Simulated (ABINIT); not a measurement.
Planning a run of ABINIT 10.8.3.22 (patched build) on KF (Pm-3m). The input:

```
acell 3*1.0 Angstrom
rprim 
  3.258955000000 0.000000000000 0.000000000000
  0.000000000000 3.258955000000 0.000000000000
  0.000000000000 0.000000000000 3.258955000000
ntypat 2
znucl 19 9
natom 2
typat 1 2
xred 
  0.000000000000 0.000000000000 0.000000000000
  0.500000000000 0.500000000000 0.500000000000
pp_dirpath "pseudos"
pseudos "K.upf, F.upf"
ecut 36
ngkpt 4 4 4
nshiftk 1
shiftk 0 0 0
kptopt 1
chksymbreak 0
istwfk *1
occopt 1
irdwfk 1
optdriver 3
nband 59
ecuteps 5
inclvkb 2
awtr 1
symchi 1
gwcalctyp 1
nfreqre 0
nfreqim 4
gwrpacorr 1
indata_prefix "in"
outdata_prefix "out"
tmpdata_prefix "tmp"
```

```sh
abinit run.abi > log
```

How long will it take on 1 MPI rank of Intel Xeon Platinum 8375C at 2.90GHz (Ice Lake), shared host, and how much memory?

It took 24 s; on shared hardware allow 12 s to 49 s. Peak host memory was 0.22 GiB.

[Paths, hosts, dates, memory and timing lines, banners, echoed tables and standing remarks are left out of the program output.]

[Logs are printed without paths, hosts, clocks, repeated set-up lines and the standing remarks that a program may print on its own settings, such as how far it seeks lower states.]

[Runs of the session that timed out or met a known fault of the program may be left out.]

[Hosts, paths, dates, database ids (printed as entryN), source tags and the programs' standing remarks are cut or masked in the printed files.]

[G0W0 gaps are taken among the corrected bands and points alone; a level outside them can change the order at an edge.]

[Where the unnamed code stands beside ABINIT at settings called matched, ABINIT's density can come from a denser mesh and the files from another edition; pairs whose starting gaps differed by over 0.03 eV were left out, so agreement reads better than it is.]
